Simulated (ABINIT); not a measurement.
# A GW run on InP (F-43m) in ABINIT, with inputs changed

Aim: change inputs of a GW run on InP (F-43m) and see what moves.

Program: ABINIT 10.8.3. Level of theory: PBE and many-body steps on it, plane waves. Results are calculated unless marked as measured.

The database entry behind the starting cell differs from later determinations by our own check (0.1 to 0.3 % short, probably kX units), so it need not match the best structure at ambient conditions.

## (1) The starting structure

It takes space group F-43m (No. 216, cubic). The conventional cell has a = 5.861 Å, b = 5.861 Å, c = 5.861 Å, α = 90.00°, β = 90.00°, γ = 90.00°. In has 4 P at 2.54 Å nearest. P has 4 In at 2.54 Å nearest. Farther neighbours are not listed.

The cell and positions come from the Crystallography Open Database and are kept as given unless a step says otherwise.

## (2) Screening, 6×6×6 mesh, 159 bands, screening to 190.5 eV

This step: ABINIT 10.8.3; RPA screening on PBE, plane waves, norm-conserving pseudopotentials.

The RPA dielectric matrix is built and inverted for each q.

File run.abi:

```
acell 3*1.0 Angstrom
rprim 
  0.000000000000 2.930500000000 2.930500000000
  2.930500000000 -0.000000000000 2.930500000000
  2.930500000000 2.930500000000 0.000000000000
ntypat 2
znucl 49 15
natom 2
typat 1 2
xred 
  0.000000000000 0.000000000000 0.000000000000
  0.250000000000 0.250000000000 0.250000000000
pp_dirpath "pseudos"
pseudos "In.upf, P.upf"
ecut 31
ngkpt 6 6 6
nshiftk 1
shiftk 0 0 0
kptopt 1
chksymbreak 0
istwfk *1
occopt 1
irdwfk 1
optdriver 3
nband 159
ecuteps 7
inclvkb 2
awtr 1
symchi 1
indata_prefix "in"
outdata_prefix "out"
tmpdata_prefix "tmp"
```

The run is started by

```bash
$ OMP_NUM_THREADS=1 mpirun -n 4 abinit run.abi > log
```

The program printed:

```text
.Version 10.8.3 of ABINIT. v10.8.2 released Aug 2026.

 Symmetries : space group F-4 3 m (#216); Bravais cF (face-center cubic)
[... echo of the input left out ...]
== DATASET  1 ==================================================================
-   mpi_nproc: 4, omp_nthreads: 1 (-1 if OMP is not activated)

--- !DatasetInfo
iteration_state: {dtset: 1, }
dimensions: {natom: 2, nkpt: 16, mband: 159, nsppol: 1, nspinor: 1, nspden: 1, mpw: 2822, }
cutoff_energies: {ecut:  31.0, pawecutdg:  -1.0, }
electrons: {nelect:   1.80000000E+01, charge:   0.00000000E+00, occopt:   1.00000000E+00, tsmear:   1.00000000E-02, }

 SCREENING: Calculation of the susceptibility and dielectric matrices

 Based on a program developped by R.W. Godby, V. Olevano, G. Onida, and L. Reining.
 Incorporated in ABINIT by V. Olevano, G.-M. Rignanese, and M. Torrent.
.Using double precision arithmetic ; gwpc =  8

[... cell and pseudopotentials left out ...]
--------------------------------------------------------------------------------

 ==== K-mesh for the wavefunctions ====
 Number of points in the irreducible wedge :    16
[... list of points left out ...]
 Together with 24 symmetry operations and time-reversal symmetry
 yields   216 points in the full Brillouin Zone.

 ==== Q-mesh for the screening function ====
 Number of points in the irreducible wedge :    16
[... list of points left out ...]
 Together with 24 symmetry operations and time-reversal symmetry
 yields   216 points in the full Brillouin Zone.

 setmesh: FFT mesh size selected  =    30x   30x   30
          total number of points  =        27000

 vcoul_init : cutoff-mode = AUXILIARY_FUNCTION
 q-points for optical limit:   1
     1)      0.000010    0.000020    0.000030

- screening: taking advantage of time-reversal symmetry
- Maximum band index for partially occupied states nbvw = 9
- Remaining bands to be divided among processors   nbcw = 150
- Number of bands treated by each node ~37

 Number of electrons calculated from density =   18.0000; Expected =   18.0000
 average of density, n =  0.052993
 r_s =    1.6516
 omega_plasma =   22.2058 [eV]

 calculating chi0 at frequencies [eV] :
  1    0.000000E+00    0.000000E+00
  2    0.000000E+00    2.220578E+01

--------------------------------------------------------------------------------
  q-point number  1        q = ( 0.000000, 0.000000, 0.000000) [r.l.u.]
--------------------------------------------------------------------------------
[... chi0 elements left out ...]
 For q-point:  0.000010 0.000020 0.000030
  dielectric constant =  19.8514
  dielectric constant without local fields =  21.0928

  Average fulfillment of the sum rule on Im[epsilon] for q-point    1 :    107.06  [%]
[... wings left out ...]
  q-point number  2        q = ( 0.166667, 0.000000, 0.000000) [r.l.u.]
--------------------------------------------------------------------------------
[... chi0 elements left out ...]
  Average fulfillment of the sum rule on Im[epsilon] for q-point    2 :    137.61  [%]

 [... 14 further q-points ...]
```

Wall time 2.4 min (4 MPI ranks of AMD EPYC 9R14 (Zen 4), shared host); peak memory 1.8 GiB; 9.8 min of CPU time.

This step gave:

- ε∞ with local fields, on this mesh, along the program's q direction: 19.85
- the same without local fields: 21.09
- plasma frequency: 22.21 eV
- plane waves in the screening matrix: 307

Local fields lower ε∞ by 6 %.

## (3) Base

The self-energy is evaluated for the states that the input lists, and the levels follow from it, in one-shot runs by the linearised quasiparticle equation.

This step: G0W0 on PBE, plane waves, norm-conserving pseudopotentials.

run.abi: that of step 2 with these lines changed.

```diff
@@ -23,8 +23,15 @@
 irdwfk 1
-optdriver 3
+optdriver 4
 nband 159
+gwcalctyp 0
+ecutsigx 31
+symsigma 1
+nkptgw 1
+kptgw 
+  0.0000000000 0.0000000000 0.0000000000
+bdgw 
+  7 13
 ecuteps 7
-inclvkb 2
-awtr 1
-symchi 1
+irdscr 1
+ppmodel 1
 indata_prefix "in"
```

The program printed:

```text
.Version 10.8.3 of ABINIT. v10.8.2 released Aug 2026.

 Symmetries : space group F-4 3 m (#216); Bravais cF (face-center cubic)
[... echo of the input left out ...]
== DATASET  1 ==================================================================
-   mpi_nproc: 4, omp_nthreads: 1 (-1 if OMP is not activated)

--- !DatasetInfo
iteration_state: {dtset: 1, }
dimensions: {natom: 2, nkpt: 16, mband: 159, nsppol: 1, nspinor: 1, nspden: 1, mpw: 2822, }
cutoff_energies: {ecut:  31.0, pawecutdg:  -1.0, }
electrons: {nelect:   1.80000000E+01, charge:   0.00000000E+00, occopt:   1.00000000E+00, tsmear:   1.00000000E-02, }

 SIGMA: Calculation of the GW corrections

 Based on a program developped by R.W. Godby, V. Olevano, G. Onida, and L. Reining.
 Incorporated in ABINIT by V. Olevano, G.-M. Rignanese, and M. Torrent.
.Using double precision arithmetic ; gwpc =  8

[... cell and pseudopotentials left out ...]
--------------------------------------------------------------------------------

 ==== K-mesh for the wavefunctions ====
 Number of points in the irreducible wedge :    16
[... list of points left out ...]
 Together with 24 symmetry operations and time-reversal symmetry
 yields   216 points in the full Brillouin Zone.

 ==== Q-mesh for screening function ====
 Number of points in the irreducible wedge :    16
[... list of points left out ...]
 Together with 24 symmetry operations and time-reversal symmetry
 yields   216 points in the full Brillouin Zone.

 vcoul_init : cutoff-mode = AUXILIARY_FUNCTION
 q-points for optical limit:   1
     1)      0.000010    0.000020    0.000030
 setmesh: FFT mesh size selected  =    40x   40x   40
          total number of points  =        64000

 Number of electrons calculated from density =   18.0000; Expected =   18.0000
 average of density, n =  0.052993
 r_s =    1.6516
 omega_plasma =   22.2058 [eV]

 === KS Band Gaps ===
  >>>> For spin  1
   Minimum direct gap =   0.7094 [eV], located at k-point      :   0.0000  0.0000  0.0000
   Fundamental gap    =   0.7094 [eV], Top of valence bands at :   0.0000  0.0000  0.0000
                                       Bottom of conduction at :   0.0000  0.0000  0.0000
 SIGMA fundamental parameters:
 PLASMON POLE MODEL  1
 number of plane-waves for SigmaX                 2741
 number of plane-waves for SigmaC and W            307
 number of plane-waves for wavefunctions          2741
 number of bands                                   159
 number of independent spin polarizations            1
 number of spinorial components                      1
 number of k-points in IBZ                          16
 number of q-points in IBZ                          16
 number of symmetry operations                      24
 number of k-points in BZ                          216
 number of q-points in BZ                          216
 number of frequencies for dSigma/dE                 9
 frequency step for dSigma/dE [eV]                0.25
 number of omega for Sigma on real axis              0
 max omega for Sigma on real axis  [eV]           0.00
 zcut for avoiding poles [eV]                     0.10

 EPSILON^-1 parameters (SCR file):
 dimension of the eps^-1 matrix on file            307
 dimension of the eps^-1 matrix used               307
 number of plane-waves for wavefunctions          2741
 number of bands                                   159
 number of q-points in IBZ                          16
 number of frequencies                               2
 number of real frequencies                          1
 number of imag frequencies                          1

 matrix elements of self-energy operator (all in [eV])

 Perturbative Calculation

--- !SelfEnergy_ee
iteration_state: {dtset: 1, }
kpoint     : [   0.000,    0.000,    0.000, ]
spin       : 1
KS_gap     :    0.709
QP_gap     :    1.047
Delta_QP_KS:    0.338
data: !SigmaeeData |
     Band     E0 <VxcDFT>   SigX SigC(E0)      Z dSigC/dE  Sig(E)    E-E0       E
        7   4.474 -12.512 -14.020   0.891   0.772  -0.295 -12.989  -0.477   3.997
        8   4.474 -12.512 -14.020   0.891   0.772  -0.295 -12.989  -0.477   3.997
        9   4.474 -12.512 -14.020   0.891   0.772  -0.295 -12.989  -0.477   3.997
       10   5.183 -11.301  -7.852  -3.626   0.786  -0.272 -11.439  -0.139   5.044
       11   8.562 -10.224  -6.460  -3.987   0.790  -0.266 -10.400  -0.175   8.387
       12   8.562 -10.224  -6.460  -3.987   0.790  -0.266 -10.400  -0.175   8.387
       13   8.562 -10.224  -6.460  -3.987   0.790  -0.266 -10.400  -0.175   8.387

== END DATASET(S) ==============================================================
================================================================================

 -outvars: echo values of variables after computation  --------
           etotal      0.0000000000E+00
            nband         159
             nkpt          16
          spgroup         216
 [... the other variables as echoed above ...]

 Calculation completed.
```

Wall time 21 s (4 MPI ranks); peak memory 1.8 GiB; 84 s of CPU time.

This step gave:

| Property | Result |
| --- | --- |
| G0W0 gap on the points computed | 1.047 eV |
| starting gap on the mesh | 0.7094 eV |
| k of the valence top | 0, 0, 0 |
| k of the conduction bottom | 0, 0, 0 |
| Z at the valence top | 0.772 |
| Z at the conduction bottom | 0.786 |
| least direct G0W0 gap on the computed points | 1.047 eV |

The gap on the mesh goes from 0.71 eV to 1.05 eV, a correction of +0.34 eV.

## (4) Coulomb singularity

run.abi: that of step 3 with these lines changed.

```diff
@@ -36,2 +36,3 @@
 ppmodel 1
+gw_icutcoul 3
 indata_prefix "in"
```

The program printed:

```text
.Version 10.8.3 of ABINIT. v10.8.2 released Aug 2026.

 Symmetries : space group F-4 3 m (#216); Bravais cF (face-center cubic)
[... echo of the input left out ...]
== DATASET  1 ==================================================================
-   mpi_nproc: 4, omp_nthreads: 1 (-1 if OMP is not activated)

--- !DatasetInfo
iteration_state: {dtset: 1, }
dimensions: {natom: 2, nkpt: 16, mband: 159, nsppol: 1, nspinor: 1, nspden: 1, mpw: 2822, }
cutoff_energies: {ecut:  31.0, pawecutdg:  -1.0, }
electrons: {nelect:   1.80000000E+01, charge:   0.00000000E+00, occopt:   1.00000000E+00, tsmear:   1.00000000E-02, }

 SIGMA: Calculation of the GW corrections

 Based on a program developped by R.W. Godby, V. Olevano, G. Onida, and L. Reining.
 Incorporated in ABINIT by V. Olevano, G.-M. Rignanese, and M. Torrent.
.Using double precision arithmetic ; gwpc =  8

[... cell and pseudopotentials left out ...]
--------------------------------------------------------------------------------

 ==== K-mesh for the wavefunctions ====
 Number of points in the irreducible wedge :    16
[... list of points left out ...]
 Together with 24 symmetry operations and time-reversal symmetry
 yields   216 points in the full Brillouin Zone.

 ==== Q-mesh for screening function ====
 Number of points in the irreducible wedge :    16
[... list of points left out ...]
 Together with 24 symmetry operations and time-reversal symmetry
 yields   216 points in the full Brillouin Zone.

 vcoul_init : cutoff-mode = CRYSTAL
 q-points for optical limit:   1
     1)      0.000010    0.000020    0.000030
 setmesh: FFT mesh size selected  =    40x   40x   40
          total number of points  =        64000

 Number of electrons calculated from density =   18.0000; Expected =   18.0000
[...]
number of q-points in BZ                          216
 number of frequencies for dSigma/dE                 9
 frequency step for dSigma/dE [eV]                0.25
 number of omega for Sigma on real axis              0
 max omega for Sigma on real axis  [eV]           0.00
 zcut for avoiding poles [eV]                     0.10

 EPSILON^-1 parameters (SCR file):
 dimension of the eps^-1 matrix on file            307
 dimension of the eps^-1 matrix used               307
 number of plane-waves for wavefunctions          2741
 number of bands                                   159
 number of q-points in IBZ                          16
 number of frequencies                               2
 number of real frequencies                          1
 number of imag frequencies                          1

 matrix elements of self-energy operator (all in [eV])

 Perturbative Calculation

--- !SelfEnergy_ee
iteration_state: {dtset: 1, }
kpoint     : [   0.000,    0.000,    0.000, ]
spin       : 1
KS_gap     :    0.709
QP_gap     :    1.039
Delta_QP_KS:    0.330
data: !SigmaeeData |
     Band     E0 <VxcDFT>   SigX SigC(E0)      Z dSigC/dE  Sig(E)    E-E0       E
        7   4.474 -12.512 -13.709   0.743   0.778  -0.286 -12.865  -0.353   4.121
        8   4.474 -12.512 -13.709   0.743   0.778  -0.286 -12.865  -0.353   4.121
        9   4.474 -12.512 -13.709   0.743   0.778  -0.286 -12.865  -0.353   4.121
       10   5.183 -11.301  -7.852  -3.478   0.792  -0.263 -11.323  -0.023   5.160
       11   8.562 -10.224  -6.460  -3.839   0.795  -0.257 -10.283  -0.059   8.503
       12   8.562 -10.224  -6.460  -3.839   0.795  -0.257 -10.283  -0.059   8.503
       13   8.562 -10.224  -6.460  -3.839   0.795  -0.257 -10.283  -0.059   8.503

== END DATASET(S) ==============================================================
================================================================================

 -outvars: echo values of variables after computation  --------
           etotal      0.0000000000E+00
            nband         159
             nkpt          16
          spgroup         216
 [... the other variables as echoed above ...]

 Calculation completed.
```

Elapsed: 21 s, on 4 MPI ranks; peak memory 1.8 GiB.

Numbers from this step:

| Item | Value |
| --- | --- |
| G0W0 gap on the points computed | 1.039 eV |
| starting gap on the mesh | 0.7094 eV |
| k of the valence top | 0, 0, 0 |
| k of the conduction bottom | 0, 0, 0 |
| Z at the valence top | 0.778 |
| Z at the conduction bottom | 0.792 |
| least direct G0W0 gap on the computed points | 1.039 eV |

Against G0W0 in ABINIT (6×6×6 mesh, 159 bands, screening to 190.5 eV, Godby-Needs plasmon pole), the gap moves by −0.008 eV.

## (5) The runs together

Times are wall times on 4 MPI ranks of AMD EPYC 9R14 (Zen 4), shared host, good to a factor of about two. A run's time includes the screening step that it read.

```tsv
run	mesh	bands	screening cutoff (eV)	DFT gap (eV)	gap on the mesh (eV)	direct (eV)	ε∞ used	time
base	6×6×6	159	190.5	0.709	1.047	1.047	19.85	2.8 min
Coulomb singularity	6×6×6	159	190.5	0.709	1.039	1.039	19.85	2.8 min
```

## (6) Results

| Property | Result |
| --- | --- |
| base | 1.047 eV |
| Coulomb singularity | 1.039 eV |
| known limits | not at the basis limit; exchange with frozen shells missing; no spin-orbit coupling |

**Reading.** Coulomb singularity: −0.008 eV against base (keys changed: gw_icutcoul). Bands and cutoff are finite, so the gap is not at the basis limit. The miss can reach some tenths of an eV and take either sign; the mesh is an error of its own. In the G0W0 runs levels were corrected at 1 k point alone, so a gap called «on the mesh» is the least over those, and an edge elsewhere would be missed. The norm-conserving file of at least one element keeps a d shell over frozen s and p shells of the same row. Exchange with those shells is missing from the self-energy, an error of 0.3 to 0.9 eV in cases checked, whose sign depends on which edge lies on those atoms. The many-body steps are scalar-relativistic: spin-orbit coupling is not in them.

[Paths, hosts, dates, memory and timing lines, banners, echoed tables and standing remarks are left out of the program output.]

[Logs are printed without paths, hosts, clocks, repeated set-up lines and the standing remarks that a program may print on its own settings, such as how far it seeks lower states.]

[Runs of the session that timed out or met a known fault of the program may be left out.]

[Hosts, paths, dates, database ids (printed as entryN), source tags and the programs' standing remarks are cut or masked in the printed files.]

[G0W0 gaps are taken among the corrected bands and points alone; a level outside them can change the order at an edge.]

[Where the unnamed code stands beside ABINIT at settings called matched, ABINIT's density can come from a denser mesh and the files from another edition; pairs whose starting gaps differed by over 0.03 eV were left out, so agreement reads better than it is.]
